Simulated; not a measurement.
# VO: which magnetic order is lowest

A self-consistent run ends on one state, which hangs on the start. Several orders of VO are therefore started and their energies compared.

Main program and level: unnamed code; PBEsol with U = 3.2 eV on V d; plane-wave spin-polarised DFT, collinear, PAW, self-consistent single point; PAW set soft_1.

Report form: the programs' logs are mostly left out.

In doubt: warnings of the run leave room for a lower electronic state (step 2), so energies may not be the lowest and differences between runs may mislead.

## (1) The starting structure

The structure is trigonal, space group R-3m (No. 166). The conventional cell has a = 3.197 Å, b = 3.197 Å, c = 7.181 Å, α = 90.00°, β = 90.00°, γ = 120.00°. V has 6 O at 2.20 Å nearest. Nearest to O lie 6 V at 2.20 Å. Farther neighbours and most contacts between anions are not listed.

## (2) Run 1 (ferro ++)

The density is converged from the given moments; the state reached depends on that start.

All moments start parallel, the simplest order.

input.yaml reads:

```yaml
crystal:
  lattice:
    - [1.5985415474, 0.9229183927, 4.7872648689]
    - [-1.5985415474, 0.9229183927, 4.7872648689]
    - [0.0, -1.8458367853, 4.7872648689]
  atoms:
    - { symbol: V, position: [0.5, 0.5, 0.5], spin: 2.0 }
    - { symbol: V, position: [0.0, 0.0, 0.0], spin: 2.0 }
    - { symbol: O, position: [0.25000333, 0.25000333, 0.25000333] }
    - { symbol: O, position: [0.74999667, 0.74999667, 0.74999667] }
magnetization:
  spin_polarized: true
kpoints:
  mp_grid: { grid: [10, 10, 10] }
hamiltonian:
  xc: pbesol
  hubbard:
    sites: [{ species: V, l: d, u_eff: 3.2 }]
    projectors: ortho-atomic
  pseudopotentials: { kind: paw, paw: { folder: soft_1 }, xc_functional: pbe }
scf:
  occupations: { method: fermi_dirac, width: 0.05 }
checkpoint:
  write: ground.run
  compress: false
  write_wavefunctions: false
  write_every: 100000
```

Started as:

```
$ dft run input.yaml --threads 4 --pin off --max-ram 8192MiB --backend cpu --events-out ev --progress --plain --runs-dir out
```

Wall time 4.9 s (4 threads of Arm Neoverse V1, shared host); peak memory 0.52 GiB; 18 s of CPU time.

Site moment by atom:

| atom | site moment (μB) |
| --- | --- |
| V1 | 2.31 |
| V2 | 2.31 |
| O3 | 0.05 |
| O4 | 0.05 |

The run ends ferromagnetic, with moments up to 2.31 μB.

## (3) Run 2 (antiferro +−)

Now an order with opposed moments, at the same cutoff and smearing.

The shells start from the occupation matrices of the lowest run so far, in the hope that the orders share one orbital state.

input.yaml reads:

```yaml
crystal:
  lattice:
    - [1.5985415474, 0.9229183927, 4.7872648689]
    - [-1.5985415474, 0.9229183927, 4.7872648689]
    - [0.0, -1.8458367853, 4.7872648689]
  atoms:
    - { symbol: V, position: [0.5, 0.5, 0.5], spin: 2.0 }
    - { symbol: V, position: [0.0, 0.0, 0.0], spin: -2.0 }
    - { symbol: O, position: [0.25000333, 0.25000333, 0.25000333] }
    - { symbol: O, position: [0.74999667, 0.74999667, 0.74999667] }
magnetization:
  spin_polarized: true
kpoints:
  mp_grid: { grid: [10, 10, 10] }
hamiltonian:
  xc: pbesol
  hubbard:
    occupation_matrices:
      a0_more:
        matrix:
          - [0.9906, 0.0, 0.0, 0.0, 0.0]
          - [0.0, 0.4632, 0.0, 0.0, 0.4135]
          - [0.0, 0.0, 0.4632, 0.4135, 0.0]
          - [0.0, 0.0, 0.4135, 0.6703, 0.0]
          - [0.0, 0.4135, 0.0, 0.0, 0.6703]
      a0_less:
        matrix:
          - [0.037, 0.0, 0.0, 0.0, 0.0]
          - [0.0, 0.0836, 0.0, 0.0, -0.0354]
          - [0.0, 0.0, 0.0836, -0.0354, 0.0]
          - [0.0, 0.0, -0.0354, 0.0657, 0.0]
          - [0.0, -0.0354, 0.0, 0.0, 0.0657]
      a1_more:
        matrix:
          - [0.9906, 0.0, 0.0, 0.0, 0.0]
          - [0.0, 0.4632, 0.0, 0.0, 0.4135]
          - [0.0, 0.0, 0.4632, 0.4135, 0.0]
          - [0.0, 0.0, 0.4135, 0.6703, 0.0]
          - [0.0, 0.4135, 0.0, 0.0, 0.6703]
      a1_less:
        matrix:
          - [0.037, 0.0, 0.0, 0.0, 0.0]
          - [0.0, 0.0836, 0.0, 0.0, -0.0354]
          - [0.0, 0.0, 0.0836, -0.0354, 0.0]
          - [0.0, 0.0, -0.0354, 0.0657, 0.0]
          - [0.0, -0.0354, 0.0, 0.0, 0.0657]
    sites:
      - { site: 0, l: d, u_eff: 3.2, starting_ns: [{ spin: up, occupation_matrix: a0_more }, { spin: down, occupation_matrix: a0_less }] }
      - { site: 1, l: d, u_eff: 3.2, starting_ns: [{ spin: up, occupation_matrix: a1_less }, { spin: down, occupation_matrix: a1_more }] }
    projectors: ortho-atomic
  pseudopotentials: { kind: paw, paw: { folder: soft_1 }, xc_functional: pbe }
scf:
  occupations: { method: fermi_dirac, width: 0.05 }
  lower_state_search: "off"
checkpoint:
  write: ground.run
  compress: false
  write_wavefunctions: false
  write_every: 100000
```

Wall time 6.3 s (4 threads); peak memory 0.5 GiB; 24 s of CPU time.

Site moment by atom:

| atom | site moment (μB) |
| --- | --- |
| V1 | 2.24 |
| V2 | -2.24 |
| O3 | 0.00 |
| O4 | 0.00 |

The run ends antiferromagnetic, with moments up to 2.24 μB, 146 meV an atom below the first run in free energy.

## (4) Run 3 (antiferro q=(0,1/2,1/2) +−−+)

Wavevectors q are in fractions of the reciprocal vectors of the first cell as typed.

The shells start from the occupation matrices of the lowest run so far, in the hope that the orders share one orbital state.

This order needs a doubled cell of 8 atoms.

input.yaml reads:

```yaml
crystal:
  lattice:
    - [1.5985415474, 0.9229183927, 4.7872648689]
    - [-3.1970830948, 1.8458367854, 9.5745297378]
    - [-1.5985415474, -0.9229183926, 9.5745297378]
  atoms:
    - { symbol: V, position: [0.5, 0.0, 0.5], spin: 2.0 }
    - { symbol: V, position: [0.5, 0.5, 0.5], spin: -2.0 }
    - { symbol: V, position: [0.0, 0.0, 0.0], spin: -2.0 }
    - { symbol: V, position: [0.0, 0.5, 0.0], spin: 2.0 }
    - { symbol: O, position: [0.25000333, 0.0, 0.25000333] }
    - { symbol: O, position: [0.25000333, 0.5, 0.25000333] }
    - { symbol: O, position: [0.74999667, 0.0, 0.74999667] }
    - { symbol: O, position: [0.74999667, 0.5, 0.74999667] }
magnetization:
  spin_polarized: true
kpoints:
  mp_grid: { grid: [10, 5, 10] }
hamiltonian:
  xc: pbesol
  hubbard:
    occupation_matrices:
      a0_more:
        matrix:
          - [0.9735, 0.0, 0.0, 0.0, 0.0]
          - [0.0, 0.452, 0.0, 0.0, 0.4004]
          - [0.0, 0.0, 0.452, 0.4004, 0.0]
          - [0.0, 0.0, 0.4004, 0.6722, 0.0]
          - [0.0, 0.4004, 0.0, 0.0, 0.6722]
      a0_less:
        matrix:
          - [0.0545, 0.0, 0.0, 0.0, 0.0]
          - [0.0, 0.0868, 0.0, 0.0, -0.0254]
          - [0.0, 0.0, 0.0868, -0.0254, 0.0]
          - [0.0, 0.0, -0.0254, 0.0792, 0.0]
          - [0.0, -0.0254, 0.0, 0.0, 0.0792]
      a1_more:
        matrix:
          - [0.9735, 0.0, 0.0, 0.0, 0.0]
          - [0.0, 0.4521, 0.0, 0.0, 0.4004]
          - [0.0, 0.0, 0.4521, 0.4004, 0.0]
          - [0.0, 0.0, 0.4004, 0.6721, 0.0]
          - [0.0, 0.4004, 0.0, 0.0, 0.6721]
      a1_less:
        matrix:
          - [0.0545, 0.0, 0.0, 0.0, 0.0]
          - [0.0, 0.0868, 0.0, 0.0, -0.0254]
          - [0.0, 0.0, 0.0868, -0.0254, 0.0]
          - [0.0, 0.0, -0.0254, 0.0792, 0.0]
          - [0.0, -0.0254, 0.0, 0.0, 0.0792]
    sites:
      - { site: 0, l: d, u_eff: 3.2, starting_ns: [{ spin: up, occupation_matrix: a0_more }, { spin: down, occupation_matrix: a0_less }] }
      - { site: 1, l: d, u_eff: 3.2, starting_ns: [{ spin: up, occupation_matrix: a0_less }, { spin: down, occupation_matrix: a0_more }] }
      - { site: 2, l: d, u_eff: 3.2, starting_ns: [{ spin: up, occupation_matrix: a1_less }, { spin: down, occupation_matrix: a1_more }] }
      - { site: 3, l: d, u_eff: 3.2, starting_ns: [{ spin: up, occupation_matrix: a1_more }, { spin: down, occupation_matrix: a1_less }] }
    projectors: ortho-atomic
  pseudopotentials: { kind: paw, paw: { folder: soft_1 }, xc_functional: pbe }
scf:
  occupations: { method: fermi_dirac, width: 0.05 }
  lower_state_search: "off"
checkpoint:
  write: ground.run
  compress: false
  write_wavefunctions: false
  write_every: 100000
```

Run time: 17 s. Hardware: 4 threads; peak memory 1.2 GiB.

Site moment by atom:

| atom | site moment (μB) |
| --- | --- |
| V1 | 2.26 |
| V2 | -2.26 |
| V3 | -2.26 |
| V4 | 2.26 |
| O5 | 0.00 |
| O6 | 0.00 |
| O7 | 0.00 |
| O8 | 0.00 |

The run ends antiferromagnetic, with moments up to 2.26 μB, 95.5 meV an atom below the first run in free energy.

## (5) Order 4, typed as antiferro q=(0,1/2,1/2) +−+−

To compare like with like, the orbital state of the lowest run so far is carried over.

The cell is doubled to 8 atoms to hold this order.

input.yaml, as its differences from that of step 4:

```diff
@@ -8,4 +8,4 @@
     - { symbol: V, position: [0.5, 0.5, 0.5], spin: -2.0 }
-    - { symbol: V, position: [0.0, 0.0, 0.0], spin: -2.0 }
-    - { symbol: V, position: [0.0, 0.5, 0.0], spin: 2.0 }
+    - { symbol: V, position: [0.0, 0.0, 0.0], spin: 2.0 }
+    - { symbol: V, position: [0.0, 0.5, 0.0], spin: -2.0 }
     - { symbol: O, position: [0.25000333, 0.0, 0.25000333] }
@@ -53,4 +53,4 @@
       - { site: 1, l: d, u_eff: 3.2, starting_ns: [{ spin: up, occupation_matrix: a0_less }, { spin: down, occupation_matrix: a0_more }] }
-      - { site: 2, l: d, u_eff: 3.2, starting_ns: [{ spin: up, occupation_matrix: a1_less }, { spin: down, occupation_matrix: a1_more }] }
-      - { site: 3, l: d, u_eff: 3.2, starting_ns: [{ spin: up, occupation_matrix: a1_more }, { spin: down, occupation_matrix: a1_less }] }
+      - { site: 2, l: d, u_eff: 3.2, starting_ns: [{ spin: up, occupation_matrix: a1_more }, { spin: down, occupation_matrix: a1_less }] }
+      - { site: 3, l: d, u_eff: 3.2, starting_ns: [{ spin: up, occupation_matrix: a1_less }, { spin: down, occupation_matrix: a1_more }] }
     projectors: ortho-atomic
```

Run time: 17 s. Hardware: 4 threads; peak memory 1.2 GiB; 65 s of CPU time.

The run ends antiferromagnetic, with moments up to 2.24 μB, 120 meV an atom below the first run in free energy.

## (6) Run 5 (antiferro q=(1/2,1/2,1/2) +−+−)

The shells start from the occupation matrices of the lowest run so far, in the hope that the orders share one orbital state.

This order needs a doubled cell of 8 atoms.

This run holds the same structure in another cell (a 5.131 → 10.262 Å, b 10.262 → 9.751 Å, α 18.2 → 18.9°, β 32.0 → 18.2°, γ 36.3 → 18.2°).

input.yaml, the sections that differ from step 5:

```yaml
crystal:
  lattice:
    - [3.1970830948, 1.8458367854, 9.5745297378]
    - [0.0, 1.8458367854, 9.5745297378]
    - [1.5985415474, -0.9229183926, 9.5745297378]
  atoms:
    - { symbol: V, position: [0.75, 0.5, 0.5], spin: 2.0 }
    - { symbol: V, position: [0.25, 0.5, 0.5], spin: -2.0 }
    - { symbol: V, position: [0.0, 0.0, 0.0], spin: 2.0 }
    - { symbol: V, position: [0.5, 0.0, 0.0], spin: -2.0 }
    - { symbol: O, position: [0.874998335, 0.25000333, 0.25000333] }
    - { symbol: O, position: [0.374998335, 0.25000333, 0.25000333] }
    - { symbol: O, position: [0.625001665, 0.74999667, 0.74999667] }
    - { symbol: O, position: [0.125001665, 0.74999667, 0.74999667] }
kpoints:
  mp_grid: { grid: [5, 10, 10] }
# magnetization, hamiltonian, scf, checkpoint: as in step 5
```

Wall time 10 s (4 threads); peak memory 0.63 GiB; 41 s of CPU time.

The run ends antiferromagnetic, with moments up to 2.27 μB, 77.7 meV an atom below the first run in free energy.

## (7) Order 6, typed as ferro ++

The same order again, its shells started from the orbital state of the lowest run.

input.yaml reads:

```yaml
crystal:
  lattice:
    - [1.5985415474, 0.9229183927, 4.7872648689]
    - [-1.5985415474, 0.9229183927, 4.7872648689]
    - [0.0, -1.8458367853, 4.7872648689]
  atoms:
    - { symbol: V, position: [0.5, 0.5, 0.5], spin: 2.0 }
    - { symbol: V, position: [0.0, 0.0, 0.0], spin: 2.0 }
    - { symbol: O, position: [0.25000333, 0.25000333, 0.25000333] }
    - { symbol: O, position: [0.74999667, 0.74999667, 0.74999667] }
magnetization:
  spin_polarized: true
kpoints:
  mp_grid: { grid: [10, 10, 10] }
hamiltonian:
  xc: pbesol
  hubbard:
    occupation_matrices:
      a0_more:
        matrix:
          - [0.9735, 0.0, 0.0, 0.0, 0.0]
          - [0.0, 0.452, 0.0, 0.0, 0.4004]
          - [0.0, 0.0, 0.452, 0.4004, 0.0]
          - [0.0, 0.0, 0.4004, 0.6722, 0.0]
          - [0.0, 0.4004, 0.0, 0.0, 0.6722]
      a0_less:
        matrix:
          - [0.0545, 0.0, 0.0, 0.0, 0.0]
          - [0.0, 0.0868, 0.0, 0.0, -0.0254]
          - [0.0, 0.0, 0.0868, -0.0254, 0.0]
          - [0.0, 0.0, -0.0254, 0.0792, 0.0]
          - [0.0, -0.0254, 0.0, 0.0, 0.0792]
      a1_more:
        matrix:
          - [0.9735, 0.0, 0.0, 0.0, 0.0]
          - [0.0, 0.4521, 0.0, 0.0, 0.4004]
          - [0.0, 0.0, 0.4521, 0.4004, 0.0]
          - [0.0, 0.0, 0.4004, 0.6721, 0.0]
          - [0.0, 0.4004, 0.0, 0.0, 0.6721]
      a1_less:
        matrix:
          - [0.0545, 0.0, 0.0, 0.0, 0.0]
          - [0.0, 0.0868, 0.0, 0.0, -0.0254]
          - [0.0, 0.0, 0.0868, -0.0254, 0.0]
          - [0.0, 0.0, -0.0254, 0.0792, 0.0]
          - [0.0, -0.0254, 0.0, 0.0, 0.0792]
    sites:
      - { site: 0, l: d, u_eff: 3.2, starting_ns: [{ spin: up, occupation_matrix: a0_more }, { spin: down, occupation_matrix: a0_less }] }
      - { site: 1, l: d, u_eff: 3.2, starting_ns: [{ spin: up, occupation_matrix: a1_more }, { spin: down, occupation_matrix: a1_less }] }
    projectors: ortho-atomic
  pseudopotentials: { kind: paw, paw: { folder: soft_1 }, xc_functional: pbe }
scf:
  occupations: { method: fermi_dirac, width: 0.05 }
  lower_state_search: "off"
checkpoint:
  write: ground.run
  compress: false
  write_wavefunctions: false
  write_every: 100000
```

It took 4.7 s on 4 threads; peak memory 0.49 GiB; 18 s of CPU time.

The run ends ferromagnetic, with moments up to 2.31 μB.

It ends on the same state as the earlier run of this order.

## (8) Ranking

Lowest of the starts tried; no proof of the ground state. Ranking, by row:

| typed order | final state | order kept | energy over the lowest (meV an atom) | energy (meV a magnetic atom) | largest moment (μB) | net moment (μB a cell) | atoms |
| --- | --- | --- | --- | --- | --- | --- | --- |
| antiferro +- | antiferromagnetic | yes | 0 | 0 | 2.243 | 0 | 4 |
| antiferro q=(0,1/2,1/2) +-+- | antiferromagnetic | yes | 26.57 | 53.15 | 2.236 | 0 | 8 |
| antiferro q=(0,1/2,1/2) +--+ | antiferromagnetic | yes | 50.65 | 101.3 | 2.263 | 0 | 8 |
| antiferro q=(1/2,1/2,1/2) +-+- | antiferromagnetic | yes | 68.47 | 136.9 | 2.267 | 0 | 8 |
| ferro ++ | ferromagnetic | yes | 146.2 | 292.3 | 2.305 | 6 | 4 |

## (9) Against a Heisenberg model

Couplings from a run on the lowest state (constrained moments), the nearest shells, then any above a tenth of the largest J:

| pair | distance (Å) | mean J (meV) | range within the shell (meV) |
| --- | --- | --- | --- |
| V–V | 3.02 | -18.9 | 0 |
| V–V | 3.20 | -7.29 | 0 |
| V–V | 4.40 | -1.61 | 0 |
| V–V | 5.13 | -0.262 | 0 |
| V–V | 5.44 | -0.176 | 0 |
| V–V | 5.54 | -0.102 | 0 |
| V–V | 6.05 | 0.739 | 0 |
| V–V | 6.39 | 0.106 | 0 |

With E = −Σ J e·e over ordered pairs, summed pair by pair out to 9.75 Å, the orders cost (meV a magnetic atom):

| typed order | self-consistent | from the couplings |
| --- | --- | --- |
| antiferro +- | 0.0 | 0.0 |
| antiferro q=(0,1/2,1/2) +-+- | 53.1 | 36.1 |
| antiferro q=(0,1/2,1/2) +--+ | 101.3 | 93.6 |
| antiferro q=(1/2,1/2,1/2) +-+- | 136.9 | 132.0 |
| ferro ++ | 292.3 | 249.9 |

## (10) Outcome

```
lowest state found                : antiferromagnetic (typed antiferro +−)
largest site moment in that state : 2.24 μB
net moment a cell in that state   : 0 μB
next state                        : antiferromagnetic, 53.1 meV a magnetic atom higher
```

**Reading.** Of the runs that finished, the antiferromagnetic state from the start «antiferro +−» lies lowest, with moments up to 2.24 μB, 53 meV a magnetic atom below the next, another antiferromagnetic state. The moments on V change by no more than 3 % between the orders, so they keep their size. The couplings rank the orders as the self-consistent runs do; the largest miss is 42.4 meV, on an order at 292 meV.

**Limits.** Only 5 distinct collinear end states were compared; further patterns, canted and longer-period orders are not in the ranking. The cell is a computed entry of a database, at its computed volume; whether it is the phase that this substance takes at low temperature was not checked, so the results belong to this structure alone. The program's own search for lower states was off in the run that this rests on.

[Logs and program files are shortened in this print: banners, set-up blocks, solver, clock and traceback lines can be left out without a mark of their own.]

[Logs are printed without paths, hosts, clocks, repeated set-up lines and the standing remarks that a program may print on its own settings, such as how far it seeks lower states.]

[Hosts, paths, dates, database ids (printed as entryN), source tags and the programs' standing remarks are cut or masked in the printed files.]

[Where a cell is said to come from a database of computed structures, the database is the Materials Project.]
